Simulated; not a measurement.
**MnGa2S4: which magnetic order is lowest**

Wanted: the moments of MnGa2S4 and the energy of each order that was tried.

Calculated with an electronic-structure code; LDA with U = 2.4 eV on Mn d; plane-wave spin-polarised DFT, collinear, default PAW files, self-consistent single point.

Most raw output is cut from this account.

### 1. The structure

Symmetry: R3m, No. 160, trigonal system. The conventional cell has a = 3.745 Å, b = 3.745 Å, c = 37.206 Å, α = 90.00°, β = 90.00°, γ = 120.00°. Nearest to Mn lie 4 S at 2.33 to 2.44 Å. Nearest to Ga lie 6 S at 2.48 to 2.58 Å. Ga has 4 S at 2.28 to 2.36 Å nearest. S has 3 Mn at 2.33 Å nearest. S has 3 Ga at 2.36 Å nearest. Nearest to S lie 1 Mn at 2.44 Å and 3 Ga at 2.48 Å. Farther neighbours and most contacts between anions are not listed.

### 2. Run 1 (ferro +)

A self-consistent run from these starting moments shows which magnetic state they lead to.

All moments start parallel, the simplest order.

Input file input.yaml:

```yaml
crystal:
  lattice:
    - [1.8724448768, 1.0810565537, 12.4020845841]
    - [-1.8724448768, 1.0810565537, 12.4020845841]
    - [0.0, -2.1621131073, 12.4020845841]
  atoms:
    - { symbol: Mn, position: [0.234646, 0.234646, 0.234646], spin: 4.5 }
    - { symbol: Ga, position: [0.99925, 0.99925, 0.99925] }
    - { symbol: Ga, position: [0.764927, 0.764927, 0.764927] }
    - { symbol: S, position: [0.878152, 0.878152, 0.878152] }
    - { symbol: S, position: [0.12337, 0.12337, 0.12337] }
    - { symbol: S, position: [0.300107, 0.300107, 0.300107] }
    - { symbol: S, position: [0.703547, 0.703547, 0.703547] }
magnetization:
  spin_polarized: true
kpoints:
  mp_grid: { grid: [8, 8, 8] }
hamiltonian:
  xc: lda
  hubbard:
    sites: [{ species: Mn, l: d, u_eff: 2.4 }]
    projectors: ortho-atomic
scf:
  occupations: { method: fermi_dirac, width: 0.02 }
checkpoint:
  write: ground.run
  compress: false
  write_wavefunctions: false
  write_every: 100000
```

Run with:

```console
$ dft run input.yaml --threads 4 --pin off --max-ram 8192MiB --backend cpu --events-out ev --progress --plain --runs-dir out
```

Elapsed: 31 s, on 4 threads of Arm Neoverse V2, shared host; peak memory 0.93 GiB; 1.9 min of CPU time.

Site moment by atom:

| atom | site moment (μB) |
| --- | --- |
| Mn1 | 4.00 |
| Ga2 | 0.00 |
| Ga3 | 0.00 |
| S4 | 0.03 |
| S5 | 0.01 |
| S6 | 0.01 |
| S7 | 0.01 |

The run ends ferromagnetic, with moments up to 4.00 μB.

### 3. Order 2, typed as antiferro q=(0,0,1/2) +−

Wavevectors q are in fractions of the reciprocal vectors of the first cell as typed.

Opposed moments come next; the k mesh has the same density, so that energies compare.

To compare like with like, the orbital state of the lowest run so far is carried over.

The cell is doubled to 14 atoms to hold this order.

Input file input.yaml:

```yaml
crystal:
  lattice:
    - [1.8724448768, 1.0810565537, 12.4020845841]
    - [-1.8724448768, 1.0810565537, 12.4020845841]
    - [0.0, -4.3242262146, 24.8041691682]
  atoms:
    - { symbol: Mn, position: [0.234646, 0.234646, 0.117323], spin: 4.5 }
    - { symbol: Mn, position: [0.234646, 0.234646, 0.617323], spin: -4.5 }
    - { symbol: Ga, position: [0.99925, 0.99925, 0.499625] }
    - { symbol: Ga, position: [0.99925, 0.99925, 0.999625] }
    - { symbol: Ga, position: [0.764927, 0.764927, 0.3824635] }
    - { symbol: Ga, position: [0.764927, 0.764927, 0.8824635] }
    - { symbol: S, position: [0.878152, 0.878152, 0.439076] }
    - { symbol: S, position: [0.878152, 0.878152, 0.939076] }
    - { symbol: S, position: [0.12337, 0.12337, 0.061685] }
    - { symbol: S, position: [0.12337, 0.12337, 0.561685] }
    - { symbol: S, position: [0.300107, 0.300107, 0.1500535] }
    - { symbol: S, position: [0.300107, 0.300107, 0.6500535] }
    - { symbol: S, position: [0.703547, 0.703547, 0.3517735] }
    - { symbol: S, position: [0.703547, 0.703547, 0.8517735] }
magnetization:
  spin_polarized: true
kpoints:
  mp_grid: { grid: [8, 8, 4] }
hamiltonian:
  xc: lda
  hubbard:
    occupation_matrices:
      a0_more:
        matrix:
          - [0.9848, 0.0, 0.0, 0.0, 0.0]
          - [0.0, 0.9793, 0.0, 0.0, -0.0155]
          - [0.0, 0.0, 0.9793, -0.0155, 0.0]
          - [0.0, 0.0, -0.0155, 0.9704, 0.0]
          - [0.0, -0.0155, 0.0, 0.0, 0.9704]
      a0_less:
        matrix:
          - [0.1201, 0.0, 0.0, 0.0, 0.0]
          - [0.0, 0.0821, 0.0, 0.0, 0.0386]
          - [0.0, 0.0, 0.0821, 0.0386, 0.0]
          - [0.0, 0.0, 0.0386, 0.1106, 0.0]
          - [0.0, 0.0386, 0.0, 0.0, 0.1106]
    sites:
      - { site: 0, l: d, u_eff: 2.4, starting_ns: [{ spin: up, occupation_matrix: a0_more }, { spin: down, occupation_matrix: a0_less }] }
      - { site: 1, l: d, u_eff: 2.4, starting_ns: [{ spin: up, occupation_matrix: a0_less }, { spin: down, occupation_matrix: a0_more }] }
    projectors: ortho-atomic
scf:
  occupations: { method: fermi_dirac, width: 0.02 }
  lower_state_search: "off"
checkpoint:
  write: ground.run
  compress: false
  write_wavefunctions: false
  write_every: 100000
output:
  write_density: true
  write_potential: true
  elf: true
  volumetric_format: npy
```

Run time: 1.9 min. Hardware: 4 threads; peak memory 3.4 GiB; 7.6 min of CPU time.

Site moment by atom:

```csv
atom,site moment (μB)
Mn1,3.89
Mn2,-3.89
Ga3,0.00
Ga4,0.00
Ga5,0.00
Ga6,0.00
S7,0.01
S8,-0.01
S9,0.00
S10,0.00
S11,0.00
S12,0.00
S13,0.01
S14,-0.01
```

The run ends antiferromagnetic, with moments up to 3.89 μB, 15.1 meV an atom below the first run in free energy.

### 4. Start 3: ferro +

The same order again, its shells started from the orbital state of the lowest run.

Input file input.yaml:

```yaml
crystal:
  lattice:
    - [1.8724448768, 1.0810565537, 12.4020845841]
    - [-1.8724448768, 1.0810565537, 12.4020845841]
    - [0.0, -2.1621131073, 12.4020845841]
  atoms:
    - { symbol: Mn, position: [0.234646, 0.234646, 0.234646], spin: 4.5 }
    - { symbol: Ga, position: [0.99925, 0.99925, 0.99925] }
    - { symbol: Ga, position: [0.764927, 0.764927, 0.764927] }
    - { symbol: S, position: [0.878152, 0.878152, 0.878152] }
    - { symbol: S, position: [0.12337, 0.12337, 0.12337] }
    - { symbol: S, position: [0.300107, 0.300107, 0.300107] }
    - { symbol: S, position: [0.703547, 0.703547, 0.703547] }
magnetization:
  spin_polarized: true
kpoints:
  mp_grid: { grid: [8, 8, 8] }
hamiltonian:
  xc: lda
  hubbard:
    occupation_matrices:
      a0_more:
        matrix:
          - [0.9828, 0.0, -0.0001, -0.0006, 0.0]
          - [0.0, 0.97, 0.0, 0.0, -0.0228]
          - [-0.0001, 0.0, 0.9761, -0.0162, 0.0]
          - [-0.0006, 0.0, -0.0162, 0.974, 0.0]
          - [0.0, -0.0228, 0.0, 0.0, 0.9625]
      a0_less:
        matrix:
          - [0.1222, 0.0, -0.0032, 0.002, 0.0]
          - [0.0, 0.0916, 0.0, 0.0, 0.0385]
          - [-0.0032, 0.0, 0.1053, 0.057, 0.0]
          - [0.002, 0.0, 0.057, 0.1459, 0.0]
          - [0.0, 0.0385, 0.0, 0.0, 0.1278]
    sites:
      - { site: 0, l: d, u_eff: 2.4, starting_ns: [{ spin: up, occupation_matrix: a0_more }, { spin: down, occupation_matrix: a0_less }] }
    projectors: ortho-atomic
scf:
  occupations: { method: fermi_dirac, width: 0.02 }
  lower_state_search: "off"
checkpoint:
  write: ground.run
  compress: false
  write_wavefunctions: false
  write_every: 100000
```

It took 67 s on 4 threads; peak memory 1.7 GiB; 4.3 min of CPU time.

Site moment by atom:

```
atom  site moment (μB)
 Mn1              4.00
 Ga2              0.00
 Ga3              0.00
  S4              0.03
  S5              0.01
  S6              0.01
  S7              0.01
```

The run ends ferromagnetic, with moments up to 4.00 μB.

It ends on the same state as the earlier run of this order.

### 5. Ranking

Lowest of the starts tried; no proof of the ground state. Ranking, by row:

```csv
typed order,final state,order kept,energy over the lowest (meV an atom),energy (meV a magnetic atom),largest moment (μB),net moment (μB a cell),atoms
"antiferro q=(0,0,1/2) +-",antiferromagnetic,yes,0,0,3.889,0,14
ferro +,ferromagnetic,yes,15.09,105.6,3.999,4.689,7
```

### 6. What came out

```yaml
lowest_state_found: antiferromagnetic (typed antiferro q=(0,0,1/2) +−)
largest_site_moment_in_that_state: 3.89 μB
net_moment_a_cell_in_that_state: 0 μB
next_state: ferromagnetic, 106 meV a magnetic atom higher
```

**Reading.** Of the runs that finished, the antiferromagnetic state from the start «antiferro q=(0,0,1/2) +−» lies lowest, with moments up to 3.89 μB, 106 meV a magnetic atom below the next, a ferromagnetic state. The moments on Mn change by no more than 3 % between the orders, so they keep their size.

Caveats: Only free energies at a smearing of 0.02 eV are compared; with states at the Fermi level the differences shift at zero width. Only 2 distinct collinear end states were compared; further patterns, canted and longer-period orders are not in the ranking. The cell is a computed entry of a database, at its computed volume; whether it is the phase that this substance takes at low temperature was not checked, so the results belong to this structure alone. The program's own search for lower states was off in the run that this rests on.

[Logs and program files are shortened in this print: banners, set-up blocks, solver, clock and traceback lines can be left out without a mark of their own.]

[Logs are printed without paths, hosts, clocks, repeated set-up lines and the standing remarks that a program may print on its own settings, such as how far it seeks lower states.]

[Hosts, paths, dates, database ids (printed as entryN), source tags and the programs' standing remarks are cut or masked in the printed files.]

[Where a cell is said to come from a database of computed structures, the database is the Materials Project.]
